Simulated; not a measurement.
# The AlN/GaN superlattice along [001]: levels across the interface, part 2 of 3

Wanted: how the levels line up in the AlN/GaN superlattice along [001].

DFT, LDA, plane-wave PAW, scalar-relativistic; PAW set soft_1.

So far: Starting point; Relaxation.

## Step 3: Layer-resolved bands, DOS and potential

The main run: states along the in-plane path, weighed by the side they lie on, with the projected DOS and the planar potential.

Contents of input.yaml:

```yaml
crystal:
  lattice:
    - [3.0886333121, 0.0, 0.0]
    - [0.0, 3.0886333121, 0.0]
    - [0.0, 0.0, 17.7160048073]
  atoms:
    - { symbol: Al, position: [0.0, 0.0, -0.0030638097] }
    - { symbol: "N", position: [0.5, 0.0, 0.0576859386] }
    - { symbol: Al, position: [0.5, 0.5, 0.1185513834] }
    - { symbol: "N", position: [0.0, 0.5, 0.1794176942] }
    - { symbol: Al, position: [0.0, 0.0, 0.2402812488] }
    - { symbol: "N", position: [0.5, 0.0, 0.3011489388] }
    - { symbol: Al, position: [0.5, 0.5, 0.3618956581] }
    - { symbol: "N", position: [0.0, 0.5, 0.4220372962] }
    - { symbol: Ga, position: [0.0, 0.0, 0.4867852904] }
    - { symbol: "N", position: [0.5, 0.0, 0.5510690382] }
    - { symbol: Ga, position: [0.5, 0.5, 0.6152321601] }
    - { symbol: "N", position: [0.0, 0.5, 0.6794151298] }
    - { symbol: Ga, position: [0.0, 0.0, 0.7435963608] }
    - { symbol: "N", position: [0.5, 0.0, 0.807762182] }
    - { symbol: Ga, position: [0.5, 0.5, 0.8720444998] }
    - { symbol: "N", position: [0.0, 0.5, 0.9367955271] }
kpoints:
  mp_grid: { grid: [8, 8, 2] }
scf:
  occupations: { method: fermi_dirac, width: 0.02 }
  n_extra_bands: 16
hamiltonian:
  xc: lda
  pseudopotentials: { kind: paw, paw: { folder: soft_1 }, xc_functional: pbe }
output:
  forces: true
  stress: true
  write_potential: true
  volumetric_format: []
  dos:
    projected: true
    de: 0.05
    e_range: [-30, 12]
    nscf_kmesh: { grid: [12, 12, 2] }
    method: { smearing: { sigma: 0.1, scheme: gaussian } }
  eigenstates:
    kpoints:
      - [0.5, 0.5, 0.0]
      - [0.46428571, 0.46428571, 0.0]
      - [0.42857143, 0.42857143, 0.0]
      - [0.39285714, 0.39285714, 0.0]
      - [0.35714286, 0.35714286, 0.0]
      - [0.32142857, 0.32142857, 0.0]
      # [... 26 more points ...]
      - [0.5, 0.4, 0.0]
      - [0.5, 0.45, 0.0]
    e_range: [-8.0, 6.0]
    unfold:
      supercell_matrix: [[1, 0, 0], [0, 1, 0], [0, 0, 1]]
      layers: { axis: 3, edges: [0.12144, 0.30192, 0.61739, 0.80192] }
```

The run is started by

```bash
$ dft run input.yaml --threads 4 --pin off --max-ram 11264MiB --backend cpu --events-out ev --progress --plain --runs-dir out
```

Numbers of over 12 decimals in the logs are rounded to 6 here.

What it wrote:

```text
Warning: the atoms were moved onto the symmetric positions of the space group found under crystal.symmetry.tolerance 1.0e-5 (fractional; no operation is sought that the atoms, as they stand in a round, miss by more than twice it, and no atom is moved by as much as it), and the run uses the moved positions. Before a round's move an operation carried an atom to 6.33e-5 Å from where it should land, the largest such dist [...]
[...]
Crystal: 16 atoms, lattice volume = 169.005 Å³
Basis set: ecut = 420 eV, 3323 PW (Γ)
Bands: 68, of which v1, the nominal top of the filled ones, is band 52 counted from 1 (51 counted from 0)
Symmetry: 8 space group operations
[...]
k-points: 30 of 128
[...]
SCF iter   1: F=—  HF=-19896.037977 eV  |F-HF|=—  |Δ(HF+E_count)|=         —  Δρ=1.24e-1  dr2=2.62e1  ethr=3.10e-3  ⟨swp⟩=6.5  Hψ=7857  notcnv=0  defer=46
[...]
SCF iter  11: F=-19887.535993 eV  HF=-19887.535993 eV  |F-HF|=2.99e-9  |Δ(HF+E_count)|=   8.40e-8  Δρ=2.21e-6  dr2=8.32e-9  ethr=9.62e-11  ⟨swp⟩=17.5  Hψ=14491  notcnv=0
SCF 1 converged in 11 iterations: F = -19887.535993 eV  dr2 = 8.32e-9
[...]
NSCF: frozen V_eff on 56 k-points
[...]
SCF converged after 11 iterations
Free energy (F): -19887.535993 eV
[...]
Internal energy: -19887.535993 eV  (E = F + TS)
E sigma→0 (E₀):  -19887.535993 eV
Fermi energy:    10.124743 eV
[...]
--- Forces (eV/Å), atoms counted from 1 ---
  atom   1  Al    -0.00000000     0.00000000     0.00004878
  atom   2  N     -0.00000000     0.00000000    -0.00025479
  atom   3  Al     0.00000000     0.00000000     0.00020367
  atom   4  N      0.00000000     0.00000000     0.00000000
  atom   5  Al     0.00000000     0.00000000    -0.00020367
  atom   6  N     -0.00000000     0.00000000     0.00025479
  atom   7  Al    -0.00000000     0.00000000    -0.00004878
  atom   8  N     -0.00000000     0.00000000    -0.00016833
  atom   9  Ga    -0.00000000     0.00000000     0.00009348
  atom  10  N     -0.00000000     0.00000000    -0.00010772
  atom  11  Ga     0.00000000     0.00000000     0.00000506
  atom  12  N      0.00000000     0.00000000     0.00000000
  atom  13  Ga     0.00000000     0.00000000    -0.00000506
  atom  14  N     -0.00000000     0.00000000     0.00010772
  atom  15  Ga    -0.00000000     0.00000000    -0.00009348
  atom  16  N     -0.00000000     0.00000000     0.00016833
  max |Σ_I F_I| component: 7.95e-25 eV/Å
--- Stress (GPa, compression-positive) ---
        2.250237       0.000000       0.000000
        0.000000       2.250237       0.000000
        0.000000       0.000000      -0.001877
  P = ⅓ Tr σ = 1.4995 GPa (14.995 kbar)
--- Band table (eV; the first three rows and the last of 30) ---
  k-point 0: bands = [... 48 lower, 8.1924, 8.4839, 8.7607, 8.7607, 11.4558, 11.7008, 12.5931, 12.7371, ... 12 higher]
  k-point 1: bands = [... 48 lower, 8.2553, 8.2829, 8.7524, 8.7524, 11.6238, 11.7135, 12.3644, 12.3811, ... 12 higher]
  k-point 2: bands = [... 48 lower, 8.2061, 8.3165, 8.3871, 8.7347, 12.1564, 12.2986, 13.1028, 13.2020, ... 12 higher]
  k-point 29: bands = [... 48 lower, 6.0410, 6.0800, 6.0800, 6.1273, 11.7677, 11.8971, 12.2362, 12.3041, ... 12 higher]
```

Wall time 26 s (4 threads of Intel Xeon Platinum 8375C at 2.90GHz (Ice Lake), shared host); peak memory 0.87 GiB.

This step gave:

| Item | Value |
| --- | --- |
| symmetry operations | 8 |
| gap on the k-mesh | 2.695 eV |
| zero of energy | valence-band maximum |
| share of occupied states in no projected shell | 0.0027 of the occupied states in the window |

A(k,E), total over k along the path and E. Zero: valence-band maximum.

Ten even steps from '0' (0.1 eV⁻¹) to '9' (10.1 eV⁻¹), each cell a mean:
```
11221123222100000122432122252012211
11001432233121112223222222214310011
00124211122311111332211000001342100
34432100012233233221000000000123443
11121000000212221210000000000012111
11200000000021112000000000000000211
11000000000001110000000000000000011
00000000000000000000000000000000000
00000000000000000000000000000000000
00000000000000000000000000000000000
00000000000011211100000000000000000
00000000123444444433222211000000000
00000013455454444455666787410000000
00001354444456765656777656985210000
11247755434466565454332345577764111
67874332355765455522123211147658976
98754224356311212242310122223764589
55323455631122122212110111000146555
23344454222100000222312000000011222
33345533321111111122221111122223333
33443332211111111122223111112444433
44322211111111111112222333443333444
```
Columns: k along the path (Å⁻¹) from 0 to 3.47; rows upwards: E (eV) from -6.34 to 6.33.

A(k,E), AlN middle over k along the path and E. Zero: valence-band maximum.

Values in eV⁻¹, 12 rows by 16 columns, each cell a mean:
```
0.20 0.20 0.39 0.69 0.56 0.39 0.19 0.32 0.55 0.64 0.27 0.13 0.52 0.37 0.20 0.20
0.29 0.49 0.57 0.23 0.42 0.45 0.49 0.47 0.45 0.23 0.05 0.03 0.09 0.58 0.48 0.29
0.43 0.47 0.15 0.03 0.08 0.38 0.32 0.37 0.22 0.03 0.02 0.02 0.02 0.15 0.49 0.43
0.39 0.13 0.03 0.02 0.03 0.10 0.33 0.18 0.04 0.02 0.02 0.02 0.02 0.03 0.12 0.39
0.04 0.03 0.02 0.02 0.03 0.04 0.05 0.04 0.03 0.03 0.03 0.02 0.02 0.02 0.03 0.04
0.03 0.03 0.03 0.04 0.06 0.08 0.10 0.09 0.07 0.06 0.06 0.05 0.04 0.03 0.03 0.03
0.04 0.05 0.09 0.28 0.50 0.64 0.76 0.72 0.65 0.58 0.50 0.42 0.19 0.08 0.05 0.04
0.16 0.37 0.92 0.96 0.93 1.18 1.34 1.26 1.23 1.37 1.43 1.56 1.37 0.88 0.35 0.16
1.48 1.40 0.77 0.72 1.01 1.16 0.97 1.02 0.75 0.48 0.50 0.42 0.86 1.26 1.39 1.47
0.94 0.66 0.73 0.97 0.74 0.45 0.38 0.43 0.51 0.35 0.21 0.24 0.23 0.43 0.82 0.96
0.76 1.11 1.27 0.92 0.67 0.42 0.37 0.40 0.62 0.60 0.35 0.35 0.39 0.51 0.77 0.75
0.62 0.42 0.23 0.17 0.14 0.14 0.13 0.14 0.22 0.55 0.74 0.74 0.79 0.79 0.62 0.63
```
Columns: k along the path (Å⁻¹) from 0 to 3.47; rows upwards: E (eV) from -6.34 to 6.33.

A(k,E), GaN middle over k along the path and E. Zero: valence-band maximum.

Ten even steps from '0' (0.02 eV⁻¹) to '9' (1.98 eV⁻¹), each cell a mean:
```
22222132231000000011311122363112222
11101421113110001123223333324410111
00124111211311111332331110000242100
33320000012143234222000000000012433
11000000000212321210000000000001011
01100000000021112000000000000000110
00000000000001110000000000000000000
00000000000000000000000000000000000
00000000000000000000000000000000000
00000000000000000000000000000000000
00000000000112322111000000000000000
00000000124566566544333221000000000
00000013454333333345566788510000000
00001344333334544444555323684100000
00126644323344444332221233357652100
34674322344554344411112211124558643
99753223345311111232210122223653589
65323455531111112112110111000146566
12333333111100000111211000000001221
11113321110000100011120111111110111
23453333221110001111112111111233332
66543332222211111223310222233456666
```
Columns: k along the path (Å⁻¹) from 0 to 3.47; rows upwards: E (eV) from -6.34 to 6.33.

Peaks of A(k,E) at the labelled points: for each region the eleven nearest the zero at most, each over 6 % of that point's highest, less those above the energy where the solved bands run out; weight and spread sum the levels within three half widths or 0.3 eV, so near peaks share levels. Peaks of the spectral function, the first 40 of 71 rows:

```csv
point,weight on,E (eV),A (1/eV),weight near the peak,rms spread of levels (eV)
M,total,-5.98,5.492,6,0.286
M,total,-5.46,4.475,4,0.232
M,total,-4.84,4.173,2,0
M,total,-3.22,13.34,13,0.335
M,total,-2.62,7.839,7,0.273
M,total,2.88,3.278,2,0.037
M,total,4.2,5.868,4,0.072
M,total,5.86,3.377,2,0.023
M,AlN middle,-5.46,1.592,0.939,0.064
M,AlN middle,-4.86,1.001,0.483,0
M,AlN middle,-4,0.968,0.556,0.137
M,AlN middle,-3.18,2.065,2.35,0.326
M,AlN middle,-2.62,2.211,1.937,0.258
M,AlN middle,2.9,0.914,0.571,0.036
M,AlN middle,4.18,1.051,0.694,0.062
M,AlN middle,5.86,0.387,0.229,0.023
M,GaN middle,-5.94,1.885,1.36,0.118
M,GaN middle,-4.84,0.253,0.053,0
M,GaN middle,-3.64,1.698,2.55,0.273
M,GaN middle,-3.26,2.715,2.277,0.201
M,GaN middle,-2.66,0.777,0.808,0.274
M,GaN middle,2.9,0.333,0.191,0.034
M,GaN middle,4.24,1.097,0.735,0.064
M,GaN middle,5.84,0.857,0.512,0.023
Γ,total,-6.26,1.775,1,0
Γ,total,-5.18,2.705,2,0.104
Γ,total,-3.52,3.671,2,0.019
Γ,total,-2.3,8.291,6,0.142
Γ,total,-1.58,10.02,6,0.055
Γ,total,-0.86,5.416,5,0.226
Γ,total,-0.58,5.513,7,0.345
Γ,total,-0.04,4.577,5,0.254
Γ,total,2.88,2.613,2,0.123
Γ,total,4,4.58,4,0.184
Γ,total,5.18,3.447,2,0.004
Γ,AlN middle,-5.08,0.769,0.496,0.072
Γ,AlN middle,-3.52,0.733,0.397,0.019
Γ,AlN middle,-2.3,1.849,1.265,0.129
Γ,AlN middle,-1.6,2.144,1.298,0.061
Γ,AlN middle,-0.88,1.542,0.965,0.185
```

The DOS has structure finer than the step of the table below, so its rows give means over 1 eV, whole bins alone (the curve runs from -17.7 to 8.49 eV). Peaks (eV: height): total -15.0: 18.0, -13.2: 79.3, -1.6: 13.0; N 2p -6.0: 5.19, -5.3: 5.12, -2.1: 10.1, -1.5: 10.9; Ga 3d -13.2: 73.2; Ga 4p -15.0: 2.17, 5.7: 1.58, 6.4: 1.50, 7.9: 1.34; N 2s -15.0: 6.52, -13.1: 3.40, -11.8: 1.85, 5.6: 1.42.

The DOS by E, zero at the valence-band maximum; means over each step; 7 of 8 lines; values in states/eV/cell:

```
E (eV)   total     N 2p    Ga 3d   Ga 4p     N 2s    Al 3p    Ga 4s
   -17       0        0        0       0        0        0        0
   -16   0.667  0.00306   0.0491   0.108    0.290   0.0224    0.161
   -15    8.59   0.0277     3.31   0.991     3.21    0.386    0.389
   -14    4.78   0.0661     2.26  0.0705     1.48    0.644   0.0376
   -13    34.8    0.398     30.4   0.191     2.54    0.991    0.140
   -12    4.95   0.0914     2.47   0.547     1.41    0.190    0.187
   -11    2.16   0.0202    0.986   0.328    0.757   0.0168   0.0474
   -10       0        0        0       0        0        0        0
    -9       0        0        0       0        0        0        0
    -8       0        0        0       0        0        0        0
    -7    1.11    0.597  0.00587   0.171   0.0204   0.0604    0.228
    -6    5.96     3.39   0.0628   0.417    0.229    0.427     1.16
    -5    5.98     3.72   0.0594   0.280    0.414    0.549    0.283
    -4    5.33     3.54   0.0569   0.575    0.273    0.467    0.199
    -3    8.08     5.89   0.0667   0.798    0.201    0.667    0.195
    -2    11.6     9.33   0.0944   0.853    0.125    0.866    0.126
    -1    8.81     7.73    0.104   0.486   0.0414    0.283   0.0419
     0    1.14     1.04   0.0261  0.0417  0.00552  0.00806  0.00339
     1       0        0        0       0        0        0        0
     2  1.2e-4        0        0  3.7e-6   5.4e-5   4.0e-6   3.7e-5
     3   0.427   0.0345   6.2e-4  0.0474    0.106    0.156   0.0322
     4    1.66    0.222  0.00337   0.346    0.364    0.444   0.0797
     5    4.60    0.836  0.00673   0.988    0.932     1.01    0.322
     6    6.38     1.31   0.0113    1.38     1.02     1.39    0.486
     7    3.89    0.850  0.00718   0.772    0.414    0.690    0.513
```

This run's widths, added to any smearing of the DOS itself: Gaussian 0.6 eV, Lorentzian 0.1 eV. The intensity by binding energy, zero at the valence-band maximum; values in % of the maximum within 13 eV:

| binding energy (eV) | 21.2 eV | 100 eV | 1486.7 eV | 5414.7 eV | 9251.7 eV |
| --- | --- | --- | --- | --- | --- |
| -1 | 0.764 | 0.112 | 0.0303 | 0.0761 | 0.132 |
| 0 | 11.5 | 1.50 | 0.219 | 0.425 | 0.654 |
| 1 | 80.4 | 10.1 | 1.30 | 3.17 | 5.17 |
| 2 | 95.4 | 12.2 | 2.07 | 6.94 | 12.5 |
| 3 | 62.6 | 8.42 | 2.22 | 9.24 | 17.7 |
| 4 | 39.6 | 5.77 | 2.11 | 9.35 | 18.2 |
| 5 | 39.9 | 6.31 | 2.84 | 13.7 | 27.2 |
| 6 | 37.6 | 5.84 | 4.07 | 29.6 | 67.5 |
| 7 | 7.50 | 1.14 | 0.865 | 6.09 | 13.8 |
| 8 | 0.480 | 0.169 | 0.138 | 0.380 | 0.717 |
| 9 | 0.237 | 0.193 | 0.178 | 0.309 | 0.476 |
| 10 | 0.156 | 0.345 | 0.339 | 0.510 | 0.699 |
| 11 | 0.377 | 5.24 | 5.45 | 9.69 | 13.7 |
| 12 | - | 13.0 | 13.5 | 23.0 | 33.0 |
| 13 | - | 104 | 104 | 103 | 103 |
| 14 | - | 16.3 | 16.4 | 23.1 | 29.2 |
| 15 | - | 20.9 | 22.2 | 46.4 | 71.5 |
| 16 | - | 1.48 | 1.82 | 6.59 | 12.7 |
| 17 | - | 0.251 | 0.259 | 0.448 | 0.664 |

Maxima picked by a test of local sharpness, so broad peaks and shoulders can be missing; peaks within 0.45 eV of a curve's cut are left out. Valence peaks, by row:

```csv
photon energy (eV),binding energy (eV),height (% of the maximum within 13 eV),main shell,its share (%)
21.2,5.283,44.46,N 2p,97.49
21.2,1.533,100,N 2p,98.75
100,14.93,21.25,Ga 3d,64.87
100,13.23,138.8,Ga 3d,95.3
100,5.283,6.938,N 2p,74.79
1487,14.93,22.48,Ga 3d,61.42
1487,13.23,138.6,Ga 3d,95.6
1487,5.933,4.094,Ga 4s,60.09
5415,14.98,46.51,N 2s,49.93
5415,13.23,132,Ga 3d,83.21
5415,11.78,23.59,N 2s,44.56
5415,5.983,29.67,Ga 4s,83.88
5415,3.833,9.566,Ga 4s,45.92
9252,15.03,71.92,N 2s,50.79
9252,13.23,125.3,Ga 3d,70.27
9252,11.78,33.96,N 2s,49.26
9252,5.983,67.66,Ga 4s,88.78
9252,3.833,18.63,Ga 4s,56.93
```

The planar mean, electrostatic potential oscillates, so the rows of the table below give means over windows of 2.21 Å about each position, cut where the curve ends. Its maxima inside the range that stand out by 2 % of the span (Å: eV): 2.1: -1.38, 4.3: -1.38, 6.3: -1.42, 8.6: 3.21, 10.9: 3.29, 13.1: 3.28, 15.5: 3.23. Its minima: 1.0: -5.47, 3.2: -5.44, 5.3: -5.47, 7.4: -5.23, 9.7: -4.86, 12.1: -4.86, 14.3: -4.86, 16.7: -5.23.

From the valence-band maximum. Planar mean, electrostatic potential against z; means over each step:

```
z (Å)  planar mean, electrostatic potential (eV)
 1.10                                      -3.60
 3.31                                      -3.60
 5.53                                      -3.60
 7.73                                      -2.05
 9.95                                      -1.48
12.16                                      -1.49
14.37                                      -1.50
16.57                                      -2.59
```

The intensity has structure finer than the step of the table below, so its rows give means over 1 eV, whole bins alone (the curve runs from -17.7 to 1.39 eV). Peaks (eV: height): Al K-beta -13.2: 99.8, -5.3: 61.3, -2.3: 83.9; Al K-beta, E along x -13.2: 99.8, -5.2: 57.6, -2.3: 83.8; Al K-beta, E along y -13.2: 99.8, -5.2: 57.6, -2.3: 83.8; Al K-beta, E along z -13.2: 99.9, -5.3: 68.9, -2.3: 84.1; Al L2,3 -14.7: 36.1, -13.4: 34.9, -5.2: 99.5, -3.8: 28.3.

Shapes are the site's partial DOS without matrix elements, which overweights lines from ligand s bands. Intensity against emission energy less the core level's binding energy, zero at the valence-band maximum; means over each step; 7 of 14 lines; values in % of the unpolarised maximum:

```csv
emission energy less the core level's binding energy (eV),Al K-beta,"Al K-beta, E along x","Al K-beta, E along y","Al K-beta, E along z","Al L2,3",N K,"N K, E along x"
-17,1.88,1.87,1.87,1.91,0.00949,0.0437,0.0434
-16,6.89,6.56,6.56,7.54,3.33,0.0915,0.0890
-15,36.3,37.4,37.4,34.1,27.1,0.342,0.315
-14,65.1,64.6,64.6,66.2,23.6,1.14,1.05
-13,81.8,82.6,82.6,80.2,18.2,3.49,3.61
-12,24.7,24.9,24.9,24.2,4.55,1.00,0.939
-11,6.08,6.42,6.42,5.39,0.650,0.352,0.333
-10,2.27,2.31,2.31,2.18,0.00790,0.183,0.181
-9,1.93,1.96,1.96,1.87,0.00854,0.267,0.265
-8,2.73,2.82,2.82,2.56,0.0148,0.535,0.528
-7,11.0,12.0,12.0,8.97,3.04,7.18,7.08
-6,40.8,41.4,41.4,39.8,28.2,33.2,32.0
-5,51.6,49.5,49.5,55.9,65.4,36.4,36.8
-4,47.7,47.8,47.8,47.3,19.6,36.0,35.9
-3,65.0,65.1,65.1,64.8,21.9,58.7,58.6
-2,75.5,75.6,75.6,75.3,12.9,90.1,90.3
-1,31.5,31.7,31.7,31.0,3.03,74.4,74.8
0,5.18,5.31,5.31,4.93,0.216,12.6,13.8
```

Window up to 8.5 eV. Shell moments, by row:

| element | shell | occupied states an atom | centre of occupied part (eV) | rms width of occupied part (eV) | centre up to the window's top (eV) | rms width up to the window's top (eV) |
| --- | --- | --- | --- | --- | --- | --- |
| Al | 3s | 0.565 | -7.692 | 4.667 | -4.759 | 7.183 |
| Al | 3p | 1.394 | -7.561 | 5.115 | -1.678 | 7.754 |
| N | 2s | 1.374 | -12.5 | 3.31 | -8.488 | 8.105 |
| N | 2p | 4.481 | -3.06 | 2.167 | -1.928 | 3.73 |
| Ga | 4s | 0.7993 | -7.882 | 4.326 | -0.3491 | 8.139 |
| Ga | 4p | 1.464 | -7.221 | 5.256 | -1.263 | 7.81 |
| Ga | 3d | 9.983 | -13.15 | 1.331 | -13.14 | 1.459 |

Shapes are the site's partial DOS without matrix elements, which overweights lines from ligand s bands. Emission peaks, by row, the first 40 of 63 rows:

```csv
line,energy (eV),height (%)
Al K-beta,-14.48,57.58
Al K-beta,-13.18,100
Al K-beta,-5.283,61.56
Al K-beta,-2.283,84.02
"Al K-beta, E along x",-14.48,60.18
"Al K-beta, E along x",-13.18,99.89
"Al K-beta, E along x",-5.233,57.87
"Al K-beta, E along x",-2.283,83.87
"Al K-beta, E along y",-14.48,60.18
"Al K-beta, E along y",-13.18,99.89
"Al K-beta, E along y",-5.233,57.87
"Al K-beta, E along y",-2.283,83.87
"Al K-beta, E along z",-14.53,52.52
"Al K-beta, E along z",-13.18,100.2
"Al K-beta, E along z",-5.283,69.05
"Al K-beta, E along z",-2.283,84.34
"Al L2,3",-14.68,36.1
"Al L2,3",-13.78,28.39
"Al L2,3",-13.43,35.32
"Al L2,3",-5.233,100
"Al L2,3",-3.833,28.64
"Al L2,3",-3.333,25.04
"Al L2,3",-2.983,24.08
"Al L2,3",-2.133,17.2
N K,-13.33,8.199
N K,-5.983,41.23
N K,-5.233,46.72
N K,-3.783,43.69
N K,-2.083,92.95
N K,-1.533,100
"N K, E along x",-13.33,8.499
"N K, E along x",-5.933,40.2
"N K, E along x",-5.233,48.2
"N K, E along x",-3.783,43.06
"N K, E along x",-2.083,93.38
"N K, E along x",-1.483,99.98
"N K, E along y",-13.33,8.499
"N K, E along y",-5.933,40.2
"N K, E along y",-5.233,48.2
"N K, E along y",-3.783,43.06
```

The spectra weight each projected shell by its atomic cross section (Dirac–Hartree–Slater) and angular factor, for linear light with the analyser at 10° from the polarisation. Broadening, on top of any smearing of the DOS itself: a Gaussian of 0.6 eV and a Lorentzian of 0.1 eV plus 0 times the binding energy (full widths), Fermi edge at 77 K. Curves are cut 10 eV under the photon energy, above any shell that the free atom's threshold puts out of reach, or at the lower edge of the window: 11.2 eV at 21.2 eV, 17.7 eV at 100 eV, 17.7 eV at 1486.7 eV, 17.7 eV at 5414.7 eV and 17.7 eV at 9251.7 eV. Dipole terms alone, which is rough above 3 keV; no background, satellites or final-state effects.

How the area divides among the shells (%):

| shell | 21.2 eV | 100 eV | 1486.7 eV | 5414.7 eV | 9251.7 eV |
| --- | --- | --- | --- | --- | --- |
| Al 3s | 0.3 | 0.5 | 1.5 | 5.1 | 6.4 |
| N 2s | 0.0 | 10.6 | 12.5 | 26.1 | 28.5 |
| N 2p | 98.0 | 20.9 | 0.9 | 0.4 | 0.3 |
| Ga 4s | 0.0 | 0.5 | 3.6 | 22.6 | 37.5 |
| Ga 4p | 1.6 | 0.1 | 2.1 | 4.8 | 4.6 |
| Ga 3d | 0.0 | 66.5 | 79.0 | 40.9 | 22.6 |

(Continued in part 3 of 3.)

[Logs are printed without paths, hosts, clocks, repeated set-up lines and the standing remarks that a program may print on its own settings, such as how far it seeks lower states.]

[Hosts, paths, dates, database ids (printed as entryN), source tags and the programs' standing remarks are cut or masked in the printed files.]

[Maps of the electrostatic potential energy from the program leave out the sawtooth potential of an applied field or a dipole correction, so their vacuum need not be flat; work functions include it.]
